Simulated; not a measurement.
# Band gap of P (layers cut from the bulk crystal) from density functionals to GW, part 2 of 2

Aim: the gap of P (layers cut from the bulk crystal) at several levels of theory on one structure, with the time that each takes.

Density functionals, hybrids and G0W0, plane waves, PAW. Known limits of the many-body steps: finite bands, screening cutoff and k mesh; no spin-orbit coupling in G0W0; screening cutoff under 40 eV in some runs; crude mesh.

So far. Step 5 (PBE0 on the 4×6×1 mesh): Over mesh and listed points the gap is 2.098 eV, direct, at k = Γ. PBE0 against HSE06: 2.098 − 1.411 = +0.687 eV, with the same mesh, files and cutoff, and both edges at the same k points. The program's warnings for this run: xc potential rough in thin density. Step 6 (G0W0@PBE, 6×8×1 mesh, 651 empty bands, screening to 80 …): Over 10 of 20 irreducible mesh points the G0W0 gap is 1.513 eV, direct, at k = Γ. The PBE gap of this run on the mesh is 0.737 eV.

In doubt: masses and optical values from hybrid runs of this build are listed as unsure (step 7), which bears on the screening that GW takes from such a start.

## (7) G0W0@HSE06, 6×8×1 mesh, 302 empty bands, screening to 48 eV

This step: G0W0 on HSE06, plane waves, PAW.

input.yaml reads:

```yaml
crystal:
  lattice:
    - [4.4396593299, 0.0, 0.0]
    - [0.0, 3.2973472277, 0.0]
    - [0.0, 0.0, 27.4]
  atoms:
    - { symbol: P, position: [0.4175149717, 0.3983795, 0.4612761587] }
    - { symbol: P, position: [0.0824850283, 0.8983795, 0.4612761587] }
    - { symbol: P, position: [0.9175149717, 0.8983795, 0.5387238413] }
    - { symbol: P, position: [0.5824850283, 0.3983795, 0.5387238413] }
  periodic: [true, true, false]
kpoints:
  mp_grid: { grid: [6, 8, 1] }
hamiltonian:
  xc: hse06
  pseudopotentials: { kind: paw, paw: { folder: "./paw" } }
scf:
  occupations: { method: fixed }
gw:
  n_empty_bands: 302
  ecut_chi: 48.0
  qp_bands: [v2, c2]
  qp_kpoints: band_edges
  screening: { model: contour_deformation }
```

Launch:

```
> dft run input.yaml --threads 3 --pin off --max-ram 92160MiB --backend cuda --events-out ev --progress --plain --runs-dir out --devices 1 --max-vram 13GiB
```

Numbers of over 12 decimals in the logs are rounded to 6 here.

Log:

```text
GPUs: using 1 of 1 available (devices: 1).
[...]
GPU FFT provider: cuFFT
GPU libraries: cuBLAS 13.8.2, cuFFT 12.4.0, cuSOLVER 12.3.4
Crystal: 4 atoms, lattice volume = 401.111 Å³
Basis set: ecut = 420 eV, 7891 PW (Γ)
Bands: 14, of which v1, the nominal top of the filled ones, is band 10 counted from 1 (9 counted from 0)
Symmetry: 8 space group operations
[...]
k-points: 20 of 48
[...]
1    11     -3.7552    -7.3280    -2.9480   -10.7982  0.7733    -3.2245    -3.2332  root
     1    12     -2.0074    -8.4323    -3.7027   -12.7595  0.7519    -1.3674    -1.3829  root
[...]
19     9     -6.8083   -15.5801     1.7494   -13.7507  0.7433    -6.8886    -6.8883  root
    19    10     -6.8083   -15.5801     1.7494   -13.7507  0.7433    -6.8886    -6.8883  root
    19    11     -2.1621    -7.1625    -3.4710   -11.1862  0.7643    -1.5977    -1.6095  root
    19    12     -2.1621    -7.1625    -3.4710   -11.1862  0.7643    -1.5977    -1.6095  root
[key lines of the parts left out:]
Free energy (F): -3024.420702 eV
Fermi energy:    -5.348571 eV
```

Wall time 3.4 min (1 × NVIDIA H100 80GB HBM3 (shared by 6 runs) with 3 threads of AMD EPYC 7R13 (Zen 3), shared host); peak memory 2.7 GiB; 3.3 min of CPU time.

Numbers from this step:

| Quantity | Value |
| --- | --- |
| bands summed | 312 |
| plane waves in the screening matrix | 309 |
| G0W0 gap over the corrected points | 1.964 eV |
| k of the valence top | 0, 0, 0 |
| k of the conduction bottom | 0, 0, 0 |
| starting gap on the mesh | 1.396 eV |
| Z at the valence top | 0.7611 |
| Z at the conduction bottom | 0.7744 |
| least direct G0W0 gap over the corrected points | 1.964 eV |

Over 10 of 20 irreducible mesh points the G0W0 gap is 1.964 eV, direct, at k = Γ. The HSE06 gap of this run on the mesh is 1.396 eV. The two states that bound the G0W0 gap lie that far apart at the start, so the correction of the gap is 1.964 − 1.396 = +0.568 eV. G0W0@HSE06 against G0W0@PBE with 312 bands (a further run, in the table below): 1.964 − 1.400 = +0.564 eV, with the same mesh, files and cutoffs, and both edges at the same k points.

## (8) All levels together

Each gap is the least one over the points named; times are wall times on shared hosts, not benchmarks. A G0W0 time includes the run's own self-consistent start. Runs with listed points see these and the mesh alone, so an edge that moves elsewhere is missed. Rows marked * are further runs, not shown as steps, whose inputs differ from the G0W0 step on the same start in the columns given; solver thresholds can differ too. Rows marked ? have an edge level that the program doubts.

| level | mesh | files, cutoff | bands summed, screening | points | gap (eV) | valence top | conduction bottom | least direct gap (eV) | time |
| --- | --- | --- | --- | --- | --- | --- | --- | --- | --- |
| PBE | 4×6×1 | soft_1 PAW, 420 eV | - | mesh and path | 0.734 | (0.000, 0.050, 0.000) | Γ | 0.736 | 18 s |
| r2SCAN | 6×8×1 | soft_1 PAW, 500 eV | - | mesh and listed points | 0.903 | (0.000, 0.050, 0.000) | Γ | 0.903 | 18 s |
| HSE06 | 4×6×1 | soft_1 PAW, 420 eV | - | mesh and listed points | 1.411 | Γ | Γ | 1.411 | 39 s |
| PBE0 | 4×6×1 | soft_1 PAW, 420 eV | - | mesh and listed points | 2.098 | Γ | Γ | 2.098 | 36 s |
| G0W0@PBE*? | 6×8×1 | soft_1 PAW, 420 eV | 117, 24 eV | 13 of 20 irreducible mesh points | 1.431 | Γ | (0.000, 0.125, 0.000) | 1.440 | 30 s |
| G0W0@PBE* | 6×8×1 | soft_1 PAW, 420 eV | 312, 48 eV | 10 of 20 irreducible mesh points | 1.400 | Γ | Γ | 1.400 | 36 s |
| G0W0@PBE | 6×8×1 | soft_1 PAW, 420 eV | 661, 80 eV | 10 of 20 irreducible mesh points | 1.513 | Γ | Γ | 1.513 | 83 s |
| G0W0@PBE*? | 6×8×1 | soft_1 PAW, 420 eV | 1207, 120 eV | 10 of 20 irreducible mesh points | 1.554 | Γ | Γ | 1.554 | 2.2 min |
| G0W0@PBE* | 8×10×1 | soft_1 PAW, 420 eV | 312, 48 eV | 14 of 30 irreducible mesh points | 1.434 | Γ | Γ | 1.434 | 84 s |
| G0W0@PBE* | 2×2×1 | soft_1 PAW, 420 eV | 312, 48 eV | all 4 irreducible mesh points | 0.588 | Γ | Γ | 0.588 | 20 s |
| G0W0@HSE06 | 6×8×1 | soft_1 PAW, 420 eV | 312, 48 eV | 10 of 20 irreducible mesh points | 1.964 | Γ | Γ | 1.964 | 3.4 min |

## (9) What came out

| Quantity | Value |
| --- | --- |
| PBE, over mesh and path | 0.734 eV |
| r2SCAN, over mesh and listed points | 0.903 eV |
| HSE06, over mesh and listed points | 1.411 eV |
| PBE0, over mesh and listed points | 2.098 eV |
| G0W0@PBE (661 bands, 6×8×1), over 10 of 20 irreducible mesh points | 1.513 eV |
| G0W0@HSE06, over 10 of 20 irreducible mesh points | 1.964 eV |
| known limits | finite bands, screening cutoff and k mesh; no spin-orbit coupling in G0W0; screening cutoff under 40 eV in some runs; crude mesh |

The rows run from 0.588 eV (G0W0@PBE (312 bands, 2×2×1)) to 2.098 eV (PBE0). They differ in mesh, plane-wave cutoff, bands and screening cutoff of G0W0 and the points over which the gap was sought as well as in level, so only pairs that share these are like for like. PBE0 against HSE06: 2.098 − 1.411 = +0.687 eV, with the same mesh, files and cutoff, and both edges at the same k points. G0W0@HSE06 against G0W0@PBE with 312 bands: 1.964 − 1.400 = +0.564 eV, with the same mesh, files and cutoffs, and both edges at the same k points. G0W0@PBE (661 bands, 6×8×1) moves the gap of its own start on the mesh by 1.513 − 0.737 = +0.776 eV, between the same two levels. Over mesh and path, PBE puts the valence top at k = (0.000, 0.050, 0.000), where no G0W0 correction was computed. The G0W0 gap over the whole zone is therefore not known from this run; at its settings it can only be equal to or under the 1.513 eV found, and no correction is carried over from another point. For the start itself the gap is 0.734 eV over mesh and path and 0.737 eV on the mesh of the G0W0 run, in runs that differ in mesh (4×6×1 and 6×8×1). G0W0@HSE06 moves the gap of its own start on the mesh by 1.964 − 1.396 = +0.568 eV, between the same two levels. Both edges that HSE06 shows over mesh and listed points lie at k points where levels were corrected. Levels at other points were not corrected, so a lower G0W0 gap elsewhere in the zone is not ruled out. For G0W0@PBE: from 117 bands and 24 eV to 1207 bands and 120 eV the gap moves by 1.554 − 1.431 = +0.123 eV (rung by rung 1.431, 1.400, 1.513, 1.554 eV); bands and screening cutoff rise together, so their parts are not told apart. The states that bound the gap change along the series, so no limit is drawn and it is not known. The other G0W0 rows are shown at one basis each (312 bands), so their distance from the limit is not known here. With the 8×10×1 mesh in place of the 6×8×1 mesh and all else as in the G0W0@PBE row with 312 bands, the gap differs by 1.434 − 1.400 = +0.034 eV, and that of the start by 0.738 − 0.737 = +0.001 eV. With the 2×2×1 mesh in place of the 6×8×1 mesh and all else as in the G0W0@PBE row with 312 bands, the gap differs by 0.588 − 1.400 = −0.812 eV, and that of the start by 0.701 − 0.737 = −0.036 eV. The G0W0 runs are scalar-relativistic. G0W0 is shown with one set of atomic data (soft_1 PAW), so the error from the files is not known here. A screening cutoff under 40 eV is crude: G0W0@PBE with 117 bands at 24 eV. The 2×2×1 mesh is crude for this cell: the images of its supercell lie only 7 Å apart.

[Paths, hosts, dates, memory and timing lines, banners, echoed tables and standing remarks are left out of the program output.]

[Logs are printed without paths, hosts, clocks, repeated set-up lines and the standing remarks that a program may print on its own settings, such as how far it seeks lower states.]

[Runs of the session that timed out or met a known fault of the program may be left out.]

[Cells called generated may have been cut or substituted from an entry of the Crystallography Open Database or the Materials Project.]

[Hosts, paths, dates, database ids (printed as entryN), source tags and the programs' standing remarks are cut or masked in the printed files.]
